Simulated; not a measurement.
## Ti_Al in AlN (P6_3mc), charge −1

Wanted: the geometry of Ti_Al at charge −1 in AlN (P6_3mc), and the states that it brings. We take a cell of 72 host atoms with 1 Al taken out and 1 Ti put in.

Method: plane-wave PAW DFT, r2SCAN; relaxation and single points of a defect supercell at fixed charge in a uniform background.

**1. Starting point**

The cell holds 72 atoms: 35 Al, 36 N and 1 Ti. Its edges and angles: a = 9.320 Å, b = 9.320 Å, c = 9.956 Å, α = 90.0°, β = 90.0°, γ = 120.0°. It derives from AlN (space group P6_3mc). Nearest the centre at fractional (0.444, 0.556, 0.500): Ti34 at 0.00 Å, N11 at 1.89 Å, N43 at 1.89 Å, N35 at 1.89 Å, N40 at 1.90 Å, Al9 at 3.07 Å, Al13 at 3.07 Å, Al41 at 3.07 Å. The cell carries charge −1.

Structure file:

```xyz
72
Lattice="9.3196 0.0000 0.0000 -4.6598 8.0710 0.0000 0.0000 0.0000 9.9565" Properties=species:S:1:pos:R:3 pbc="T T T"
Al    1.5533    0.8968    2.4852
Al    0.0000    1.7936    4.9743
N     1.5533    0.8968    4.3848
N     0.0000    1.7936    1.8957
Al    1.5533    0.8968    7.4634
Al    0.0000    1.7936    9.9525
N     1.5533    0.8968    9.3631
N     0.0000    1.7936    6.8739
Al    0.0000    3.5871    2.4852
Al   -1.5533    4.4839    4.9743
N     0.0000    3.5871    4.3848
N    -1.5533    4.4839    1.8957
Al    0.0000    3.5871    7.4634
Al   -1.5533    4.4839    9.9525
N     0.0000    3.5871    9.3631
N    -1.5533    4.4839    6.8739
Al   -1.5533    6.2774    2.4852
Al   -3.1065    7.1742    4.9743
N    -1.5533    6.2774    4.3848
N    -3.1065    7.1742    1.8957
Al   -1.5533    6.2774    7.4634
Al   -3.1065    7.1742    9.9525
N    -1.5533    6.2774    9.3631
N    -3.1065    7.1742    6.8739
Al    4.6598    0.8968    2.4852
Al    3.1065    1.7936    4.9743
N     4.6598    0.8968    4.3848
N     3.1065    1.7936    1.8957
Al    4.6598    0.8968    7.4634
Al    3.1065    1.7936    9.9525
N     4.6598    0.8968    9.3631
N     3.1065    1.7936    6.8739
Al    3.1065    3.5871    2.4852
Ti    1.5533    4.4839    4.9743
N     3.1065    3.5871    4.3848
N     1.5533    4.4839    1.8957
Al    3.1065    3.5871    7.4634
Al    1.5533    4.4839    9.9525
N     3.1065    3.5871    9.3631
N     1.5533    4.4839    6.8739
Al    1.5533    6.2774    2.4852
Al    0.0000    7.1742    4.9743
N     1.5533    6.2774    4.3848
N     0.0000    7.1742    1.8957
Al    1.5533    6.2774    7.4634
Al    0.0000    7.1742    9.9525
N     1.5533    6.2774    9.3631
N     0.0000    7.1742    6.8739
Al    7.7663    0.8968    2.4852
Al    6.2130    1.7936    4.9743
N     7.7663    0.8968    4.3848
N     6.2130    1.7936    1.8957
Al    7.7663    0.8968    7.4634
Al    6.2130    1.7936    9.9525
N     7.7663    0.8968    9.3631
N     6.2130    1.7936    6.8739
Al    6.2130    3.5871    2.4852
Al    4.6598    4.4839    4.9743
N     6.2130    3.5871    4.3848
N     4.6598    4.4839    1.8957
Al    6.2130    3.5871    7.4634
Al    4.6598    4.4839    9.9525
N     6.2130    3.5871    9.3631
N     4.6598    4.4839    6.8739
Al    4.6598    6.2774    2.4852
Al    3.1065    7.1742    4.9743
N     4.6598    6.2774    4.3848
N     3.1065    7.1742    1.8957
Al    4.6598    6.2774    7.4634
Al    3.1065    7.1742    9.9525
N     4.6598    6.2774    9.3631
N     3.1065    7.1742    6.8739
```

Screening for the image-charge correction: ε∞ = (4.49, 4.49, 4.72), ε0 = (8.15, 8.15, 9.65), computed on the host (DFPT, PBEsol, on the r2SCAN cell), and a cell off the functional's own equilibrium shifts the ionic part.

The cell's shortest repeat is 9.3 Å.

The total moment is held at 2 μB.

**2. Relaxation, r2SCAN**

Each atom starts 0.05 Å or so off its site in a random direction: a symmetric start keeps its symmetry, and would miss off-centre moves and Jahn–Teller distortions. Forces are taken at one point at (¼, ¼, ¼). The cell holds 1 electron more than the neutral one, with a uniform background that keeps it neutral on the whole. The moment is locked at 2 μB to get this spin state; other moments, where tried, are runs of their own.

A first try with fixed occupations did not converge (100 cycles in all, 4.6 min). This run has a Fermi–Dirac width of 0.01 eV.

Input file qm1_M2.relax_smeared/input.yaml:

```yaml
crystal:
  lattice:
    - [9.31956554, 9.0e-08, 0.0]
    - [-4.65978284, 8.07098046, 0.0]
    - [0.0, 0.0, 9.95647772]
  atoms:
    - { symbol: Al, position: [0.22222222, 0.11111111, 0.24960167] }
    - { symbol: Al, position: [0.11111111, 0.22222222, 0.49960167] }
    - { symbol: "N", position: [0.22222222, 0.11111111, 0.44039833] }
    - { symbol: "N", position: [0.11111111, 0.22222222, 0.19039833] }
    - { symbol: Al, position: [0.22222222, 0.11111111, 0.74960167] }
    - { symbol: Al, position: [0.11111111, 0.22222222, 0.99960167] }
    - { symbol: "N", position: [0.22222222, 0.11111111, 0.94039833] }
    - { symbol: "N", position: [0.11111111, 0.22222222, 0.69039833] }
    - { symbol: Al, position: [0.22222222, 0.44444444, 0.24960167] }
    - { symbol: Al, position: [0.11111111, 0.55555556, 0.49960167] }
    - { symbol: "N", position: [0.22222222, 0.44444444, 0.44039833] }
    - { symbol: "N", position: [0.11111111, 0.55555556, 0.19039833] }
    - { symbol: Al, position: [0.22222222, 0.44444444, 0.74960167] }
    - { symbol: Al, position: [0.11111111, 0.55555556, 0.99960167] }
    - { symbol: "N", position: [0.22222222, 0.44444444, 0.94039833] }
    - { symbol: "N", position: [0.11111111, 0.55555556, 0.69039833] }
    - { symbol: Al, position: [0.22222222, 0.77777778, 0.24960167] }
    - { symbol: Al, position: [0.11111111, 0.88888889, 0.49960167] }
    - { symbol: "N", position: [0.22222222, 0.77777778, 0.44039833] }
    - { symbol: "N", position: [0.11111111, 0.88888889, 0.19039833] }
    - { symbol: Al, position: [0.22222222, 0.77777778, 0.74960167] }
    - { symbol: Al, position: [0.11111111, 0.88888889, 0.99960167] }
    - { symbol: "N", position: [0.22222222, 0.77777778, 0.94039833] }
    - { symbol: "N", position: [0.11111111, 0.88888889, 0.69039833] }
    - { symbol: Al, position: [0.55555556, 0.11111111, 0.24960167] }
    - { symbol: Al, position: [0.44444444, 0.22222222, 0.49960167] }
    - { symbol: "N", position: [0.55555556, 0.11111111, 0.44039833] }
    - { symbol: "N", position: [0.44444444, 0.22222222, 0.19039833] }
    - { symbol: Al, position: [0.55555556, 0.11111111, 0.74960167] }
    - { symbol: Al, position: [0.44444444, 0.22222222, 0.99960167] }
    - { symbol: "N", position: [0.55555556, 0.11111111, 0.94039833] }
    - { symbol: "N", position: [0.44444444, 0.22222222, 0.69039833] }
    - { symbol: Al, position: [0.55555556, 0.44444444, 0.24960167] }
    - { symbol: Ti, position: [0.44444444, 0.55555556, 0.49960167], spin: 2.0 }
    - { symbol: "N", position: [0.55555556, 0.44444444, 0.44039833] }
    - { symbol: "N", position: [0.44444444, 0.55555556, 0.19039833] }
    - { symbol: Al, position: [0.55555556, 0.44444444, 0.74960167] }
    - { symbol: Al, position: [0.44444444, 0.55555556, 0.99960167] }
    - { symbol: "N", position: [0.55555556, 0.44444444, 0.94039833] }
    - { symbol: "N", position: [0.44444444, 0.55555556, 0.69039833] }
    - { symbol: Al, position: [0.55555556, 0.77777778, 0.24960167] }
    - { symbol: Al, position: [0.44444444, 0.88888889, 0.49960167] }
    - { symbol: "N", position: [0.55555556, 0.77777778, 0.44039833] }
    - { symbol: "N", position: [0.44444444, 0.88888889, 0.19039833] }
    - { symbol: Al, position: [0.55555556, 0.77777778, 0.74960167] }
    - { symbol: Al, position: [0.44444444, 0.88888889, 0.99960167] }
    - { symbol: "N", position: [0.55555556, 0.77777778, 0.94039833] }
    - { symbol: "N", position: [0.44444444, 0.88888889, 0.69039833] }
    - { symbol: Al, position: [0.88888889, 0.11111111, 0.24960167] }
    - { symbol: Al, position: [0.77777778, 0.22222222, 0.49960167] }
    - { symbol: "N", position: [0.88888889, 0.11111111, 0.44039833] }
    - { symbol: "N", position: [0.77777778, 0.22222222, 0.19039833] }
    - { symbol: Al, position: [0.88888889, 0.11111111, 0.74960167] }
    - { symbol: Al, position: [0.77777778, 0.22222222, 0.99960167] }
    - { symbol: "N", position: [0.88888889, 0.11111111, 0.94039833] }
    - { symbol: "N", position: [0.77777778, 0.22222222, 0.69039833] }
    - { symbol: Al, position: [0.88888889, 0.44444444, 0.24960167] }
    - { symbol: Al, position: [0.77777778, 0.55555556, 0.49960167] }
    - { symbol: "N", position: [0.88888889, 0.44444444, 0.44039833] }
    - { symbol: "N", position: [0.77777778, 0.55555556, 0.19039833] }
    - { symbol: Al, position: [0.88888889, 0.44444444, 0.74960167] }
    - { symbol: Al, position: [0.77777778, 0.55555556, 0.99960167] }
    - { symbol: "N", position: [0.88888889, 0.44444444, 0.94039833] }
    - { symbol: "N", position: [0.77777778, 0.55555556, 0.69039833] }
    - { symbol: Al, position: [0.88888889, 0.77777778, 0.24960167] }
    - { symbol: Al, position: [0.77777778, 0.88888889, 0.49960167] }
    - { symbol: "N", position: [0.88888889, 0.77777778, 0.44039833] }
    - { symbol: "N", position: [0.77777778, 0.88888889, 0.19039833] }
    - { symbol: Al, position: [0.88888889, 0.77777778, 0.74960167] }
    - { symbol: Al, position: [0.77777778, 0.88888889, 0.99960167] }
    - { symbol: "N", position: [0.88888889, 0.77777778, 0.94039833] }
    - { symbol: "N", position: [0.77777778, 0.88888889, 0.69039833] }
  host:
    repeats: [3, 3, 2]
    atoms:
      - { symbol: Al, position: [0.66666667, 0.33333333, 0.49920333] }
      - { symbol: Al, position: [0.33333333, 0.66666667, 0.99920333] }
      - { symbol: "N", position: [0.66666667, 0.33333333, 0.88079667] }
      - { symbol: "N", position: [0.33333333, 0.66666667, 0.38079667] }
total_charge: -1
basis:
  ecutwfc: 500
  xc_grid: 2
hamiltonian:
  xc: r2scan
  pseudopotentials: { kind: paw, paw: { folder: soft_1 } }
kpoints:
  mp_grid: { grid: [1, 1, 1], shift: [0.25, 0.25, 0.25] }
magnetization:
  spin_polarized: true
  initial_magnetization: 2
  spin_locking: { lock_magnetization: hard }
scf:
  occupations: { method: fermi_dirac, width: 0.01 }
  max_iter: 100
output:
  forces: true
  charged_corrections:
    epsilon: [4.49, 4.49, 4.72]
    static_epsilon: [8.15, 8.15, 9.65]
    defect_position: [0.444444, 0.555556, 0.499602]
relax:
  f_tol: 0.02
  max_steps: 80
  random_displacement: { amplitude: 0.05, seed: 7208 }
checkpoint:
  write: "../qm1_M2.relax_smeared.run"
  compress: false
  write_wavefunctions: true
  write_every: 100000
```

Started as:

```console
dft run input.yaml --threads 4 --pin off --max-ram 7536MiB --backend cpu --events-out ev --progress --plain --runs-dir out
```

Numbers of over 12 decimals in the logs are rounded to 6 here.

The log of the run:

```text
[... repeated set-up lines and file paths are left out, and long positions are rounded to six places ...]
Warning: This run holds its total moment fixed (magnetization.spin_locking.lock_magnetization: hard) and mixes its density by anderson or broyden (scf.mixing.algorithm, typed or taken by auto). [...]
Engine: dft, aarch64-unknown-linux-gnu
Pseudopotentials: kind: paw
Pseudopotential: Al, paw, valence charge 3, recommended cutoff 500 eV (meta_gga), soft_1/Al.paw
Pseudopotential: N, paw, valence charge 5, recommended cutoff 500 eV (meta_gga), soft_1/N.paw
Pseudopotential: Ti, paw, valence charge 12, recommended cutoff 500 eV (meta_gga), soft_1/Ti.paw
Functional definition: r2SCAN
  parameter k0 = 0.174
  parameter k1 = 0.065
  parameter a1 = 4.9479
  exchange = r2scan_x(k0 = k0, k1 = k1, a1 = a1)
  correlation = r2scan_c
Crystal: 72 atoms, lattice volume = 748.907 Å³
Basis set: ecut = 500 eV, 18913 PW (Γ), exchange–correlation on 144×144×150 points (8 copies of the dense FFT grid, shifted against one another)
Bands: 222, of which v1, the nominal top of the filled ones, is band 149 counted from 1 (148 counted from 0)
Symmetry: 1 space group operations
k-points: 1
Non-local potential: Al, projectors of the file, l = 0: 2, l = 1: 2, l = 2: 1
Non-local potential: N, projectors of the file, l = 0: 2, l = 1: 2, l = 2: 1
Non-local potential: Ti, projectors of the file, l = 0: 3, l = 1: 2, l = 2: 3, l = 3: 1
PAW form: soft (Blöchl's): semilocal exchange-correlation on the pseudo side does not see the compensation charge
PAW frozen core: Al, regenerated for the run's functional (the file was generated under x = pbe(κ = 0.804, μ = 0.219515), c = pbe(β = 0.066725))
PAW frozen core: N, regenerated for the run's functional (the file was generated under x = pbe(κ = 0.804, μ = 0.219515), c = pbe(β = 0.066725))
PAW frozen core: Ti, regenerated for the run's functional (the file was generated under x = pbe(κ = 0.804, μ = 0.219515), c = pbe(β = 0.066725))
PAW one-centre angular grid: Al, 302 points (default); XC on 160 Gauss nodes
PAW one-centre angular grid: N, 302 points (default); XC on 160 Gauss nodes
PAW one-centre angular grid: Ti, 590 points (default); XC on 160 Gauss nodes
Initial density: superposition of atomic densities (chi_scale 0.1, normalization cell, long waves kept (reshape's long-wave potential 0.23 eV rms))
Starting moments: Σ|m| = 2 μB on 1 of 72 sites
Initial wavefunctions: pseudopotential atomic-orbital guess
Functional: x = r2scan, c = r2scan; τ floored in thin density (d = 2e-4 eV/Å³)
SCF iter   1: F=—  HF=-35407.760223 eV  |F-HF|=—  |Δ(HF+E_count)|=         —  Δρ=6.69e-2 (↑6.69e-2 ↓6.59e-2)  dr2=1.71e2  dr2_τ=4.80e0  dr2_m=2.45e-1  M=2.000 μB ∫|m|=2.089 μB  β_m=1.00  ethr=3.10e-3  ⟨swp⟩=6.0  Hψ=1714  notcnv=0  defer=100
preconditioner: auto → Resta (q_TF=auto, 2.340 Å⁻¹)  ε∞=3.4  [insulator: Δε(μ)=0.403 eV  Ē_g=14.853 eV  σ=0.010 eV  W_gap=1.00  n_scr=162 (ndim 8)  ℏωp=23.1 eV  f_vac=0.000  D(μ)=0.00/eV (n_scr^D=0)  ε∞_Penn≈3.4]
spin=Collinear: Resta preconditioning applied to the charge; magnetization (m = ρ↑ − ρ↓) channel mixes plain (no charge-response kernel on spin).
SCF iter   2: F=—  HF=-35377.003875 eV  |F-HF|=—  |Δ(HF+E_count)|=    3.08e1  Δρ=3.52e-2 (↑3.49e-2 ↓3.52e-2)  dr2=4.96e1  dr2_τ=3.60e-1  dr2_m=1.87e-2  M=2.000 μB ∫|m|=2.098 μB  β_m=1.00  ethr=3.10e-3  ⟨swp⟩=3.0  Hψ=834  notcnv=0  defer=134  κ⁻¹=1.0e0(r=1)
SCF iter   3: F=—  HF=-35372.943576 eV  |F-HF|=—  |Δ(HF+E_count)|=    4.06e0  Δρ=1.77e-2 (↑1.76e-2 ↓1.77e-2)  dr2=5.89e0  dr2_τ=6.44e-2  dr2_m=3.01e-2  M=2.000 μB ∫|m|=2.134 μB  β_m=1.00  ethr=3.10e-3  ⟨swp⟩=3.0  Hψ=802  notcnv=0  defer=132  κ⁻¹=6.7e-2(r=2)
SCF iter   4: F=—  HF=-35373.641290 eV  |F-HF|=—  |Δ(HF+E_count)|=   6.98e-1  Δρ=1.18e-2 (↑1.18e-2 ↓1.17e-2)  dr2=2.10e0  dr2_τ=3.08e-2  dr2_m=2.48e-3  M=2.000 μB ∫|m|=2.160 μB  β_m=1.00  ethr=1.98e-3  ⟨swp⟩=2.0  Hψ=528  notcnv=0  defer=132  κ⁻¹=6.8e-3(r=3)
SCF iter   5: F=—  HF=-35373.787472 eV  |F-HF|=—  |Δ(HF+E_count)|=   1.46e-1  Δρ=2.52e-3 (↑2.14e-3 ↓2.52e-3)  dr2=1.27e-1  dr2_τ=1.75e-3  dr2_m=3.32e-3  M=2.000 μB ∫|m|=2.187 μB  β_m=1.00  ethr=7.05e-4  ⟨swp⟩=2.0  Hψ=790  notcnv=0  defer=132  κ⁻¹=5.0e-4(r=4)
SCF iter   6: F=—  HF=-35373.862056 eV  |F-HF|=—  |Δ(HF+E_count)|=         —  Δρ=1.09e-3 (↑1.09e-3 ↓9.23e-4)  dr2=1.68e-2  dr2_τ=3.36e-4  dr2_m=5.38e-4  M=2.000 μB ∫|m|=2.157 μB  β_m=1.00  ethr=4.27e-5  ⟨swp⟩=3.0  Hψ=765  notcnv=0  defer=132  κ⁻¹=5.0e-4(r=4)
SCF iter   7: F=—  HF=-35373.865990 eV  |F-HF|=—  |Δ(HF+E_count)|=   3.93e-3  Δρ=8.82e-4 (↑8.82e-4 ↓6.78e-4)  dr2=8.66e-3  dr2_τ=1.35e-4  dr2_m=3.00e-4  M=2.000 μB ∫|m|=2.151 μB  β_m=1.00  ethr=5.64e-6  ⟨swp⟩=2.0  Hψ=789  notcnv=0  defer=132  κ⁻¹=2.2e-5(r=5)
SCF iter   8: F=—  HF=-35373.871278 eV  |F-HF|=—  |Δ(HF+E_count)|=   5.29e-3  Δρ=7.62e-4 (↑7.62e-4 ↓4.06e-4)  dr2=4.31e-3  dr2_τ=4.99e-5  dr2_m=2.91e-4  M=2.000 μB ∫|m|=2.149 μB  β_m=1.00  ethr=2.90e-6  ⟨swp⟩=2.5  Hψ=765  notcnv=0  defer=132  κ⁻¹=3.0e-6(r=6)
SCF iter   9: F=—  HF=-35373.873640 eV  |F-HF|=—  |Δ(HF+E_count)|=   2.36e-3  Δρ=7.72e-4 (↑7.72e-4 ↓3.92e-4)  dr2=4.36e-3  dr2_τ=4.45e-5  dr2_m=2.85e-4  M=2.000 μB ∫|m|=2.151 μB  β_m=1.00  ethr=1.45e-6  ⟨swp⟩=2.0  Hψ=755  notcnv=0  defer=132  κ⁻¹=1.9e-7(r=7)
[...]
relax step   8: F+E_penalty+E_count = -35377.50442187 eV  Δ(F+E_penalty+E_count) = -5.332e-5 eV  max|allowed force component| = 1.004e-2 eV/Å  Δτ_max = 0.0021 Å  (7 SCF iters, accepted)
NSCF: frozen V_eff on 1 k-points
the band table was solved once a step of the walk had ended and its energy, with any forces and stress, was formed, with the checks that follow a solve (2194 applications of the Hamiltonian). They found nothing against the state; [...]
iter 1 solved again at ethr=4.10e-12 eV; its pass at ethr=3.10e-3 eV (dr2=1.22e-8 eV) is discarded
SCF iter   1: F=—  HF=-35377.504422 eV  |F-HF|=—  |Δ(HF+E_count)|=         —  Δρ=9.67e-7 (↑9.67e-7 ↓7.67e-7)  dr2=1.23e-8  dr2_τ=1.50e-10  dr2_m=1.51e-10  M=2.000 μB ∫|m|=2.118 μB  β_m=1.00  ethr=4.10e-12  ⟨swp⟩=1.5  Hψ=1240  notcnv=0
SCF iter   2: F=-35377.504422 eV  HF=-35377.504422 eV  |F-HF|=2.10e-9  |Δ(HF+E_count)|=   2.76e-9  Δρ=8.02e-7 (↑8.02e-7 ↓6.32e-7)  dr2=9.20e-9  dr2_τ=8.91e-11  dr2_m=8.11e-11  M=2.000 μB ∫|m|=2.118 μB  ethr=4.10e-12  ⟨swp⟩=1.0  Hψ=1193  notcnv=0
SCF 9 converged in 2 iterations: F = -35377.504422 eV  dr2 = 9.20e-9
NSCF: frozen V_eff on 1 k-points
the band table was solved once a step of the walk had ended and its energy, with any forces and stress, was formed, with the checks that follow a solve (1574 applications of the Hamiltonian). They found nothing against the state; [...]
SCF converged after 2 iterations
Stability not checked: this state was not tested for a lower state beside it, because the mixer in use, unlike msr1, does not test its closes by its own steps (another_mixer; see scf.mixing.algorithm and scf.lower_state_search)
Magnetization: 2.0000 μB (150.0000 up, 148.0000 down)
Absolute magnetization: 2.1178 μB (∫|ρ↑−ρ↓|, with the PAW one-centre terms)
Spin contamination: 0.0062 ħ² per cell (⟨S²⟩ above its minimum at these occupations)
Per-site moments (μB) at R_I (Å): [(0.000191741, 0.776563), (0.0015653, 0.755620), (0.000272293, 0.779453), [... 69 left out ...]
Free energy (F): -35377.504422 eV
Harris-Foulkes:  -35377.504422 eV  (|F-HF|=2.10e-9)
Internal energy: -35377.504422 eV  (E = F + TS)
E sigma→0 (E₀):  -35377.504422 eV
Fermi energy:    11.825953 (↑ 11.825953, ↓ 9.854948) eV
--- Per-component energies (eV) ---
  E_band       = 245.362422
  E_kinetic    = 5963.300703
  E_local      = -9006.046085  (includes V_loc(G=0)·N_el)
  E_nonlocal   = 1629.815852
  E_hartree    = 3440.439991
  E_xc         = -3556.001933
  E_vxc        = -4390.466836  (∫ρ·V_xc dr)
  E_paw        = -22360.395214  (= ΣΔE_a)
  E_vpaw       = -1068.453098  (= ΣTr[D̂ρ^β])
  E_aug_tail   = 0.000335  (compensation charges beyond the density's cutoff)
  E_vtau       = 236.329813  (kinetic-family band-sum trace: ∫τ·v_τ [+ j·A + Jᵃ·Aᵃ] dr)
  E_ewald      = -11485.196498
  E_core_change = -3.421573  (= ΣΔE_core)
  E_smearing   = -0.000000  (= −TS)
  E_closure    = -0.000000  (closes the sum)
  E_deformation_potential = -17.429463  (in the stress; not in F)
  Σ components = -35377.504422   (vs F -35377.504422, Δ=0.00e0)
--- Forces (eV/Å), atoms counted from 1 ---
  atom   1  Al    -0.00048051     0.00007734     0.00093797
  atom   2  Al     0.00153893    -0.00211079    -0.00009365
  [... 6 atoms left out ...]
  atom   9  Al     0.00067828    -0.00072610    -0.00260992
  [... 1 atom left out ...]
  atom  11  N     -0.00173624    -0.00154225    -0.00288884
  [... 1 atom left out ...]
  atom  13  Al     0.00001578     0.00038930    -0.00139460
  [... 20 atoms left out ...]
  atom  34  Ti     0.01001291    -0.00348944     0.00059484
  atom  35  N     -0.00385466     0.00281654     0.00255308
  [... 1 atom left out ...]
  atom  37  Al     0.00023070    -0.00044339    -0.00235592
  [... 2 atoms left out ...]
  atom  40  N     -0.00016973     0.00038919     0.00545738
  atom  41  Al     0.00077613    -0.00109911    -0.00141630
  [... 1 atom left out ...]
  atom  43  N      0.00128877     0.00085774    -0.00121433
  [... 1 atom left out ...]
  atom  45  Al    -0.00068890    -0.00039350    -0.00109003
  [... 27 atoms left out ...]
  max |Σ_I F_I| component: 2.91e-2 eV/Å
--- Charged-cell corrections in eV (Makov–Payne, q = -1.000 e, ε = [8.150, 8.150, 9.650]) ---
  F (periodic)     = -35377.504422  (uncorrected; the corrections below are reported, never added to it)
  E_corr1          = +0.262777  (monopole, q²α_M/2ε̄L, of the cell on which ε is isotropic)
  F Makov-Payne    = -35377.241644  (F + E_corr1; no measured alignment; for a localised charge, not one spread in a band: unchecked)
  no potential alignment in this run, which stands beside a crystal: run the host's input off dft write-host-input, and read the two finished runs by dft place-levels (neither reads a slab, a wire or a sheet, whose cell leaves a vacuum)
--- Band table (eV) ---
  k-point 0 ↑: bands = ["-48.1421", "-23.6043", "-23.6012", "-23.5373", [... 214 left out ...] "17.8795", "17.9301", "17.9688", "18.0680"]
  k-point 0 ↓: bands = ["-46.5648", "-22.2122", "-22.2034", "-21.4114", [... 214 left out ...] "17.9099", "17.9579", "18.0209", "18.1017"]
--- Relaxed structure (8 steps of the walk, 7 accepted, 0 SCFs on fresh bases) ---
  F+E_penalty+E_count = -35377.50442187 eV   max|allowed force component| = 1.004e-2 eV/Å
  atoms:
    - { symbol: Al, position: [0.223249, 0.111997, 0.250682] }
    - { symbol: Al, position: [0.109182, 0.221756, 0.501162] }
    [... 6 atoms left out ...]
    - { symbol: Al, position: [0.218246, 0.442538, 0.249423] }
    [... 1 atom left out ...]
    - { symbol: N, position: [0.197844, 0.432536, 0.434759] }
    [... 1 atom left out ...]
    - { symbol: Al, position: [0.225651, 0.446147, 0.750287] }
    [... 20 atoms left out ...]
    - { symbol: Ti, position: [0.445491, 0.555685, 0.479074] }
    - { symbol: N, position: [0.568463, 0.432507, 0.434775] }
    [... 1 atom left out ...]
    - { symbol: Al, position: [0.554991, 0.446031, 0.750391] }
    [... 2 atoms left out ...]
    - { symbol: N, position: [0.445387, 0.555678, 0.702156] }
    - { symbol: Al, position: [0.558520, 0.782818, 0.249421] }
    [... 1 atom left out ...]
    - { symbol: N, position: [0.568592, 0.803323, 0.434778] }
    [... 1 atom left out ...]
    - { symbol: Al, position: [0.554901, 0.775419, 0.750261] }
    [... 27 atoms left out ...]
```

Run time: 14 min. Hardware: 4 threads of Arm Neoverse V1, shared host; peak memory 3 GiB.

(Part 1 of 2 ends here.)

[Logs are printed without paths, hosts, clocks, repeated set-up lines and the standing remarks that a program may print on its own settings, such as how far it seeks lower states.]

[Hosts, paths, dates, database ids (printed as entryN), source tags and the programs' standing remarks are cut or masked in the printed files.]

[A defect's name tells the site on which it was built; relaxed atoms can leave that site.]

[For some hosts the program warned that the k-mesh of the response run may be too coarse for force constants and the static dielectric constant; such warnings are not shown here.]
